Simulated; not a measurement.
# fcc Pd(111) / fcc Au(111) interface, two mixed layers, 2x2: specific resistance

Aim: the specific resistance of the fcc Pd(111) / fcc Au(111) interface, two mixed layers, 2x2. Experiment: current-perpendicular-to-plane resistances of sputtered multilayers at 4.2 K give 2AR = 0.45 ± 0.15 fΩ m² (J. Bass, CPP magnetoresistance of magnetic multilayers: a critical review, arXiv:1511.07387 (2015), Table 10). Those interfaces are textured, rough and intermixed over some layers.

Program: an electronic-structure code. Level of theory: plane-wave DFT, PBE, PAW files; ballistic transport by layer matching (Landauer), zero bias. Results are calculated unless marked as measured.

## (1) Set-up

The cell holds 72 atoms: 36 Pd and 36 Au. Its edges and angles: a = 5.634 Å, b = 5.634 Å, c = 41.473 Å, α = 90.0°, β = 90.0°, γ = 120.0°. It derives from Pd and Au. Regions: Pd, 36 atoms (34 Pd and 2 Au); Au, 36 atoms (2 Pd and 34 Au). The structure's axis is c.

## (2) Transmission: mixed layers, first draw

Sputtered interfaces are intermixed. The two layers next to the interface are filled half and half at random in a 2×2 cell. Energies from -0.06 to 0.06 eV in steps of 0.04 eV are too few for the program's thermal sum, so it prints no conductance; for a metal the transmission near the Fermi level serves, at a fraction of the cost.

Contents of input.yaml:

```yaml
crystal:
  lattice:
    - [5.6342621878, 0.0, 0.0]
    - [-2.8171310939, 4.8794141862, 0.0]
    - [0.0, 0.0, 41.4726796817]
  atoms:
    - { symbol: Pd, position: [0.0, 0.0, 0.0241122591] }
    - { symbol: Pd, position: [0.0, 0.5, 0.0241122591] }
    - { symbol: Pd, position: [0.5, 0.0, 0.0241122591] }
    - { symbol: Pd, position: [0.5, 0.5, 0.0241122591] }
    - { symbol: Pd, position: [0.1666666667, 0.3333333333, 0.0757319003] }
    - { symbol: Pd, position: [0.1666666667, 0.8333333333, 0.0757319003] }
    - { symbol: Pd, position: [0.6666666667, 0.3333333333, 0.0757319003] }
    - { symbol: Pd, position: [0.6666666667, 0.8333333333, 0.0757319003] }
    - { symbol: Pd, position: [0.3333333333, 0.1666666667, 0.1273515415] }
    - { symbol: Pd, position: [0.3333333333, 0.6666666667, 0.1273515415] }
    - { symbol: Pd, position: [0.8333333333, 0.1666666667, 0.1273515415] }
    - { symbol: Pd, position: [0.8333333333, 0.6666666667, 0.1273515415] }
    - { symbol: Pd, position: [0.0, 0.0, 0.1789711826] }
    - { symbol: Pd, position: [0.0, 0.5, 0.1789711826] }
    - { symbol: Pd, position: [0.5, 0.0, 0.1789711826] }
    - { symbol: Pd, position: [0.5, 0.5, 0.1789711826] }
    - { symbol: Pd, position: [0.1666666667, 0.3333333333, 0.2305908238] }
    - { symbol: Pd, position: [0.1666666667, 0.8333333333, 0.2305908238] }
    - { symbol: Pd, position: [0.6666666667, 0.3333333333, 0.2305908238] }
    - { symbol: Pd, position: [0.6666666667, 0.8333333333, 0.2305908238] }
    - { symbol: Pd, position: [0.3333333333, 0.1666666667, 0.282210465] }
    - { symbol: Pd, position: [0.3333333333, 0.6666666667, 0.282210465] }
    - { symbol: Pd, position: [0.8333333333, 0.1666666667, 0.282210465] }
    - { symbol: Pd, position: [0.8333333333, 0.6666666667, 0.282210465] }
    - { symbol: Pd, position: [0.0, 0.0, 0.3338301061] }
    - { symbol: Pd, position: [0.0, 0.5, 0.3338301061] }
    - { symbol: Pd, position: [0.5, 0.0, 0.3338301061] }
    - { symbol: Pd, position: [0.5, 0.5, 0.3338301061] }
    - { symbol: Pd, position: [0.1666666667, 0.3333333333, 0.3854497473] }
    - { symbol: Pd, position: [0.1666666667, 0.8333333333, 0.3854497473] }
    - { symbol: Pd, position: [0.6666666667, 0.3333333333, 0.3854497473] }
    - { symbol: Pd, position: [0.6666666667, 0.8333333333, 0.3854497473] }
    - { symbol: Pd, position: [0.3333333333, 0.1666666667, 0.4370693885] }
    - { symbol: Pd, position: [0.3333333333, 0.6666666667, 0.4370693885] }
    - { symbol: Au, position: [0.8333333333, 0.1666666667, 0.4370693885] }
    - { symbol: Au, position: [0.8333333333, 0.6666666667, 0.4370693885] }
    - { symbol: Pd, position: [0.0, 0.0, 0.492624944] }
    - { symbol: Au, position: [0.0, 0.5, 0.492624944] }
    - { symbol: Au, position: [0.5, 0.0, 0.492624944] }
    - { symbol: Pd, position: [0.5, 0.5, 0.492624944] }
    - { symbol: Au, position: [0.1666666667, 0.3333333333, 0.552116414] }
    - { symbol: Au, position: [0.1666666667, 0.8333333333, 0.552116414] }
    - { symbol: Au, position: [0.6666666667, 0.3333333333, 0.552116414] }
    - { symbol: Au, position: [0.6666666667, 0.8333333333, 0.552116414] }
    - { symbol: Au, position: [0.3333333333, 0.1666666667, 0.6116078839] }
    - { symbol: Au, position: [0.3333333333, 0.6666666667, 0.6116078839] }
    - { symbol: Au, position: [0.8333333333, 0.1666666667, 0.6116078839] }
    - { symbol: Au, position: [0.8333333333, 0.6666666667, 0.6116078839] }
    - { symbol: Au, position: [0.0, 0.0, 0.6710993539] }
    - { symbol: Au, position: [0.0, 0.5, 0.6710993539] }
    - { symbol: Au, position: [0.5, 0.0, 0.6710993539] }
    - { symbol: Au, position: [0.5, 0.5, 0.6710993539] }
    - { symbol: Au, position: [0.1666666667, 0.3333333333, 0.7305908238] }
    - { symbol: Au, position: [0.1666666667, 0.8333333333, 0.7305908238] }
    - { symbol: Au, position: [0.6666666667, 0.3333333333, 0.7305908238] }
    - { symbol: Au, position: [0.6666666667, 0.8333333333, 0.7305908238] }
    - { symbol: Au, position: [0.3333333333, 0.1666666667, 0.7900822938] }
    - { symbol: Au, position: [0.3333333333, 0.6666666667, 0.7900822938] }
    - { symbol: Au, position: [0.8333333333, 0.1666666667, 0.7900822938] }
    - { symbol: Au, position: [0.8333333333, 0.6666666667, 0.7900822938] }
    - { symbol: Au, position: [0.0, 0.0, 0.8495737637] }
    - { symbol: Au, position: [0.0, 0.5, 0.8495737637] }
    - { symbol: Au, position: [0.5, 0.0, 0.8495737637] }
    - { symbol: Au, position: [0.5, 0.5, 0.8495737637] }
    - { symbol: Au, position: [0.1666666667, 0.3333333333, 0.9090652336] }
    - { symbol: Au, position: [0.1666666667, 0.8333333333, 0.9090652336] }
    - { symbol: Au, position: [0.6666666667, 0.3333333333, 0.9090652336] }
    - { symbol: Au, position: [0.6666666667, 0.8333333333, 0.9090652336] }
    - { symbol: Au, position: [0.3333333333, 0.1666666667, 0.9685567036] }
    - { symbol: Au, position: [0.3333333333, 0.6666666667, 0.9685567036] }
    - { symbol: Au, position: [0.8333333333, 0.1666666667, 0.9685567036] }
    - { symbol: Au, position: [0.8333333333, 0.6666666667, 0.9685567036] }
kpoints:
  mp_grid: { grid: [5, 5, 1] }
hamiltonian:
  xc: pbe
scf:
  occupations: { method: fermi_dirac, width: 0.1 }
output:
  transmission:
    leads: [[12, 16], [52, 56]]
    kmesh: [16, 16]
    e_range: [-0.06, 0.06]
    de: 0.04
  write_potential: true
  write_density: true
  volumetric_format: npy
  elf: true
```

On the command line:

```sh
> dft run input.yaml --threads 4 --pin off --max-ram 15360MiB --backend cpu --events-out ev --progress --plain --runs-dir out
```

Numbers of over 12 decimals in the logs are rounded to 6 here.

Output:

```text
Engine: dft, aarch64-unknown-linux-gnu
Pseudopotentials: kind: paw
Pseudopotential: Pd, paw, valence charge 18, recommended cutoff 420 eV (normal), Pd.paw
Pseudopotential: Au, paw, valence charge 19, recommended cutoff 420 eV (normal), Au.paw
Functional definition: PBE
  parameter kappa = 0.804
  parameter beta = 0.066725
  exchange = pbe_x(kappa = kappa, mu = beta*pi^2/3)
  correlation = pbe_c(beta = beta)
Crystal: 72 atoms, lattice volume = 1140.163 Å³
Basis set: ecut = 420 eV, 22327 PW (Γ)
Bands: 800, of which v1, the nominal top of the filled ones, is band 666 counted from 1 (665 counted from 0)
Symmetry: 1 space group operations
Space group: P1 (ITA 1), of the structure as read, at distance tolerance 1.0e-4 Å
k-points: 13 of 25 (time reversal used)
Non-local potential: Pd, projectors of the file, l = 0: 2, l = 1: 2, l = 2: 2, l = 3: 1
Non-local potential: Au, projectors of the file, l = 0: 3, l = 1: 2, l = 2: 2, l = 3: 1
PAW form: soft (Blöchl's): semilocal exchange-correlation on the pseudo side does not see the compensation charge
PAW one-centre angular grid: Pd, 590 points (default); XC on 64 Gauss nodes
PAW one-centre angular grid: Au, 590 points (default); XC on 64 Gauss nodes
Initial density: superposition of atomic densities (neutral atoms: chi_scale 0, normalization atom), corrected by the library's trained network
Initial wavefunctions: pseudopotential atomic-orbital guess
Functional: x = pbe(κ = 0.804, μ = 0.219515), c = pbe(β = 0.066725)
SCF iter   1: F=—  HF=-724397.877659 eV  |F-HF|=—  |Δ(HF+E_count)|=         —  Δρ=1.05e-2  dr2=4.19e1  ethr=1.77e-3  ⟨swp⟩=5.1  Hψ=35895  notcnv=0  defer=925
preconditioner: auto → Kerker (q_TF=auto, 2.800 Å⁻¹)  [metal: Δε(μ)=0.002 eV  Ē_g=9.643 eV  σ=0.100 eV  W_gap=0.00  n_scr=462 (ndim 8)  ℏωp=30.2 eV  f_vac=0.000  D(μ)=68.01/eV (n_scr^D=624)]
SCF iter   2: F=—  HF=-724397.692914 eV  |F-HF|=—  |Δ(HF+E_count)|=   1.85e-1  Δρ=4.89e-3  dr2=1.77e1  ethr=1.77e-3  ⟨swp⟩=1.0  Hψ=11960  notcnv=0  defer=923
SCF iter   3: F=—  HF=-724397.558162 eV  |F-HF|=—  |Δ(HF+E_count)|=   1.35e-1  Δρ=1.26e-3  dr2=1.53e0  ethr=1.33e-3  ⟨swp⟩=1.0  Hψ=9169  notcnv=0  defer=1042
SCF iter   4: F=—  HF=-724397.534695 eV  |F-HF|=—  |Δ(HF+E_count)|=   2.35e-2  Δρ=6.03e-4  dr2=6.90e-2  ethr=1.15e-4  ⟨swp⟩=1.0  Hψ=9169  notcnv=0  defer=1099
SCF iter   5: F=—  HF=-724397.531923 eV  |F-HF|=—  |Δ(HF+E_count)|=   2.77e-3  Δρ=2.37e-4  dr2=1.50e-2  ethr=5.18e-6  ⟨swp⟩=1.0  Hψ=9591  notcnv=0  defer=1103
SCF iter   6: F=—  HF=-724397.531563 eV  |F-HF|=—  |Δ(HF+E_count)|=   3.60e-4  Δρ=1.31e-4  dr2=3.40e-3  ethr=1.12e-6  ⟨swp⟩=1.0  Hψ=9167  notcnv=0  defer=1103
SCF iter   7: F=—  HF=-724397.531485 eV  |F-HF|=—  |Δ(HF+E_count)|=   7.86e-5  Δρ=3.64e-5  dr2=4.78e-4  ethr=2.56e-7  ⟨swp⟩=1.0  Hψ=9167  notcnv=0  defer=1103
SCF iter   8: F=—  HF=-724397.531481 eV  |F-HF|=—  |Δ(HF+E_count)|=   4.14e-6  Δρ=1.84e-5  dr2=8.40e-5  ethr=3.59e-8  ⟨swp⟩=1.0  Hψ=9167  notcnv=0  defer=1103
SCF iter   9: F=—  HF=-724397.533888 eV  |F-HF|=—  |Δ(HF+E_count)|=   2.41e-3  Δρ=9.40e-6  dr2=2.19e-5  ethr=6.31e-9  ⟨swp⟩=1.0  Hψ=10216  notcnv=0  defer=1124
SCF iter  10: F=—  HF=-724397.533888 eV  |F-HF|=—  |Δ(HF+E_count)|=   3.41e-7  Δρ=2.75e-6  dr2=2.33e-6  ethr=1.65e-9  ⟨swp⟩=1.0  Hψ=9167  notcnv=0  defer=1124
SCF iter  11: F=—  HF=-724397.533888 eV  |F-HF|=—  |Δ(HF+E_count)|=   4.33e-8  Δρ=1.50e-6  dr2=1.03e-6  ethr=1.75e-10  ⟨swp⟩=1.0  Hψ=9167  notcnv=0  defer=1124
SCF iter  12: F=-724397.533888 eV  HF=-724397.533888 eV  |F-HF|=6.50e-8  |Δ(HF+E_count)|=   7.92e-9  Δρ=5.74e-7  dr2=6.64e-8  ethr=7.51e-12  ⟨swp⟩=8.6  Hψ=40871  notcnv=0
SCF 1 converged in 12 iterations: F = -724397.533888 eV  dr2 = 6.64e-8
  greatest PAW one-centre occupation: 1.000 electrons in one spin orbital (limit 2), on the Au atom at site 38 (counted from 0), in its partial waves of l = 0
transmission: 520 of 5200 steps passed
transmission: 1040 of 5200 steps passed
[...]
transmission: 5200 of 5200 steps passed
SCF converged after 12 iterations
Free energy (F): -724397.533888 eV
Harris-Foulkes:  -724397.533888 eV  (|F-HF|=6.50e-8)
Internal energy: -724395.157370 eV  (E = F + TS)
E sigma→0 (E₀):  -724396.345629 eV
Entropy (-TS):   -2.376518 eV (-33.007 meV/atom)
Fermi energy:    20.383187 eV
--- Per-component energies (eV) ---
  E_band       = -12208.476409
  E_kinetic    = 40311.153761
  E_local      = -143900.872230  (includes V_loc(G=0)·N_el)
  E_nonlocal   = 10490.298751
  E_hartree    = 61662.092527
  E_xc         = -14302.570239
  E_vxc        = -17557.562270  (∫ρ·V_xc dr)
  E_paw        = -484452.110736  (= ΣΔE_a)
  E_vpaw       = -24875.771899  (= ΣTr[D̂ρ^β])
  E_aug_tail   = 0.059749  (compensation charges beyond the density's cutoff)
  E_ewald      = -194203.208954
  E_smearing   = -2.376518  (= −TS)
  E_closure    = 0.000000  (closes the sum)
  Σ components = -724397.533888   (vs F -724397.533888, Δ=0.00e0)
--- Band table (eV; the first three rows and the last of 13) ---
  k-point 0: bands = [... 662 lower, 20.4863, 20.4940, 20.5338, 20.5848, 20.5931, 20.6001, 20.6659, 20.6707, ... 130 higher]
  k-point 1: bands = [... 662 lower, 20.3652, 20.3935, 20.4132, 20.4229, 20.4286, 20.4829, 20.5171, 20.5187, ... 130 higher]
  k-point 2: bands = [... 662 lower, 20.3530, 20.3577, 20.3922, 20.3924, 20.4060, 20.4080, 20.4879, 20.5146, ... 130 higher]
  k-point 12: bands = [... 662 lower, 20.2424, 20.3002, 20.3030, 20.3433, 20.3777, 20.3977, 20.4026, 20.4164, ... 130 higher]
--- Transmission ---
  basis      : 241 plane waves across, 40 finite elements along
  points     : 130, standing for a mesh of 16 x 16
  energies   : 4 from -0.060000 to 0.060000 eV about the Fermi level, 0.040000 eV apart; the leads are filled to 0.000000 eV, and channels, transmission and decay are at -0.020000 eV
  crystal 0  : Pd4, at the sites [12, 16], period 2.1408 Å, over 17.13 Å; its Hamiltonian steps by up to 14.4 meV
    offset         : up to 0.0000 Å between an atom of the period and one for which it stands
    channels       : 7.218750e0 a spin
    conductance    : none, the energies end too early or step too widely for 300 K: set another output.transmission.e_range or a lower de, or, where they end at an eighth of basis.ecutwfc, a higher one
  crystal 1  : Au4, at the sites [52, 56], period 2.4673 Å, over 19.74 Å; its Hamiltonian steps by up to 9.7 meV
    offset         : up to 0.0000 Å between an atom of the period and one for which it stands
    channels       : 2.988281e0 a spin
    conductance    : none, the energies end too early or step too widely for 300 K: set another output.transmission.e_range or a lower de, or, where they end at an eighth of basis.ecutwfc, a higher one
  junction   : crystal 0 to crystal 1, 9.19 to 29.76 Å
    transmission   : 1.985796e0 a spin
    conductance    : none, the energies end too early or step too widely for 300 K: set another output.transmission.e_range or a lower de, or, where they end at an eighth of basis.ecutwfc, a higher one
```

Elapsed: 39 min, on 4 threads of Arm Neoverse V1, shared host; peak memory 9.1 GiB.

This step gave:

- free energy: -724397.5339 eV
- energy at zero smearing: -724396.3456 eV
- Fermi energy: 20.38 eV
- cell area: 27.49 Å²
- transmission per spin nearest the Fermi level: 1.986
- open channels per spin nearest the Fermi level: 7.219
- open channels per spin, upper lead: 2.988
- step of the lead's potential: 14.4 meV
- step of the upper lead's potential: 9.7 meV

Per spin. Transmission, zone mean against energy, zero at the Fermi level:

| energy (eV) | transmission, zone mean |
| --- | --- |
| -0.0600 | 2.11 |
| -0.0200 | 1.99 |
| 0.0200 | 1.91 |
| 0.0600 | 1.84 |

Per spin. Table of open channels, zone mean by energy, zero at the Fermi level:

| energy (eV) | lead | upper lead |
| --- | --- | --- |
| -0.0600 | 8.11 | 2.94 |
| -0.0200 | 7.22 | 2.99 |
| 0.0200 | 6.16 | 3.06 |
| 0.0600 | 5.68 | 3.06 |

Transmission over k1 and k2. At -0.0200 eV from the Fermi level (the log's summary may quote the solved energy on the other side of it).

Ten even steps from '_' (0.47) to '@' (2.87):
```
##++####******##**##****@@@@****
**##**####--******##******@@**##
######**####************@@@@@@%%
@@**########==**********@@@@**@@
**##++####==....--****==####****
********==....--....--**********
**********..::====::__**********
**********--..==++==..--********
************__::====::..********
************--....--....==******
******####==****--....==####++##
@@@@**@@@@**********==########**
##%%@@@@@@************####**####
**##**@@******##******--####**##
##****@@@@****##**##******####++
++##****@@****##**##****@@****##
```
Columns: k1 (b1) from -0.5 to 0.438; rows upwards: k2 (b2) from -0.5 to 0.438.

Open channels over k1 and k2. At -0.0200 eV from the Fermi level (the log's summary may quote the solved energy on the other side of it).

Ten even steps from '_' (3.0) to '@' (12.0):
```
++##**==----==**##**------------
--**##++==--==++##**----..__..--
--==++++==----==++++==----____--
==--====++--==--++====--==--..--
----------++++++++--------------
--====--==++##%%##++==--====----
++++++==--++%%%%%%%%++--==++++++
######++++++##%%@@%%##++++++####
++++++++==--++%%%%%%%%++--==++++
------====--==++##%%##++==--====
----------------++++++++--------
==--..--==--====++--==--++====--
----____----==++++==----==++++==
----..__..----**##++==--==++##**
++------------**##**==----==**##
##++----==----**##**----==----++
```
Columns: k1 (b1) from -0.5 to 0.438; rows upwards: k2 (b2) from -0.5 to 0.438.

ELF in the ca plane at fractional y = 0.000, with atoms of Pd and Au within 0.2 Å of it. It is the smooth field of the valence electrons, not physical close to the nuclei.

Values, 8 rows by 16 columns, each cell a mean:
```
0.17 0.19 0.21 0.43 0.40 0.20 0.18 0.20 0.23 0.29 0.47 0.26 0.23 0.20 0.17 0.23
0.22 0.31 0.25 0.22 0.21 0.27 0.28 0.29 0.36 0.20 0.24 0.19 0.35 0.30 0.25 0.38
0.21 0.27 0.23 0.27 0.26 0.25 0.25 0.27 0.33 0.24 0.35 0.22 0.31 0.28 0.23 0.34
0.17 0.18 0.21 0.43 0.42 0.21 0.17 0.18 0.21 0.35 0.63 0.32 0.21 0.18 0.15 0.21
0.17 0.19 0.21 0.43 0.40 0.20 0.18 0.17 0.19 0.33 0.57 0.30 0.22 0.19 0.17 0.23
0.22 0.31 0.25 0.22 0.21 0.27 0.29 0.25 0.32 0.21 0.28 0.20 0.35 0.30 0.25 0.38
0.21 0.27 0.23 0.27 0.26 0.25 0.25 0.22 0.27 0.20 0.31 0.19 0.31 0.28 0.23 0.34
0.17 0.18 0.21 0.43 0.41 0.21 0.17 0.16 0.19 0.31 0.44 0.28 0.21 0.18 0.15 0.21
```
Columns run along c (16.0 Å, from fractional 0.24 to 0.63 of the cell), rows up along a (5.6 Å). Atoms in or near the plane, at fractional coordinates: Pd at (0.33, 0.00), Pd at (0.33, 0.50), Pd at (0.49, 0.00), Au at (0.49, 0.50).

Valence density in the ca plane at fractional y = 0.000, with atoms of Pd and Au within 0.2 Å of it. It is the smooth field of the valence electrons, not physical close to the nuclei.

Ten steps, logarithmic in the rise over the least value, from '0' (0 e/Å³) to '9' (13 e/Å³), each cell a mean:
```
10001112589973111100011112589973111110000111
21112221357742122211123211367742112321012232
32234431123321234422245421123321124542113453
42235532111111245432355531112110135553123554
32234431123321234422245421234321124542113443
21112221367752122211123211367752112321002232
10001112589973111100011112589973111110000111
00001112589974111100011112689974111110000111
10011212478863112110112112478863112221001221
21123321245532233321233321245531123432112343
32235531112211245432245421122210134543123554
32235531112211245432245421112210134543123554
21123321245532233321233311245531123432112343
10011112478863111110112111478862112211001221
00001112589984111000011112599973101110000111
```
Columns run along c (16.0 Å, from fractional 0.24 to 0.63 of the cell), rows up along a (5.6 Å). Atoms in or near the plane, at fractional coordinates: Pd at (0.33, 0.00), Pd at (0.33, 0.50), Pd at (0.49, 0.00), Au at (0.49, 0.50).

Electrostatic potential energy in the ca plane at fractional y = 0.000, with atoms of Pd and Au within 0.2 Å of it. With pseudopotentials it is smooth inside the atoms' cores, unlike the true potential.

Ten even steps from '0' (-30 eV) to '9' (24 eV), each cell a mean:
```
99999999610027999999999999510028999999999999
99998899852369998899988899852369998889999888
89986689988899976789865689988899986568998657
78975579999999865689854589999999985458997446
89986689987899976789865689987789986568998657
99998899852368998899988899731258998889999888
99999999610027999999999999500027999999999999
99999999500017999999999998400017999999999999
99999999720148999999999999610038999899999989
89987789975589987899987899864579997779998778
79975579999999975689865689998999985458997546
79975579999999975689865689999999985458997546
89988789975689987899987899975689997779998778
99999999720048999999999999720148999999999999
99999999500017999999999999500027999999999999
```
Columns run along c (16.0 Å, from fractional 0.24 to 0.63 of the cell; values clipped at the 3rd and 97th percentile), rows up along a (5.6 Å). Atoms in or near the plane, at fractional coordinates: Pd at (0.33, 0.00), Pd at (0.33, 0.50), Pd at (0.49, 0.00), Au at (0.49, 0.50).

Over the solved energies the transmission per spin lies between 1.84 and 2.11, out of 6.79 channels of the lead on average (up to 8.11).

## (3) Resistance: mixed layers, first draw

This step: plane-wave DFT, PBE, PAW files; ballistic transport by layer matching (Landauer), zero bias; specific resistance of one interface, 1/T less the mean of the leads' 1/N.

This step gave:

| Property | Result |
| --- | --- |
| area resistance | 0.9596 fΩ m² |
| T over the leads' mean channel count | 0.3999 |
| twice the interface resistance (2AR, or 2AR* for magnets) | 1.919 fΩ m² |

Twice the interface resistance is 1.92 fΩ m² here, against 0.45 measured.

By hand, with T and the leads' channels N averaged over the energies near the Fermi level: RA = A (h/2e²)(1/T − ½[1/N₁ + 1/N₂]) = 27.49×10⁻²⁰ m² × 12 906 Ω × (1/1.961 − ½[1/6.794 + 1/3.012]) = 0.960 fΩ m².

(Part 1 of 2 ends here.)

[Logs are printed without paths, hosts, clocks, repeated set-up lines and the standing remarks that a program may print on its own settings, such as how far it seeks lower states.]

[Hosts, paths, dates, database ids (printed as entryN), source tags and the programs' standing remarks are cut or masked in the printed files.]
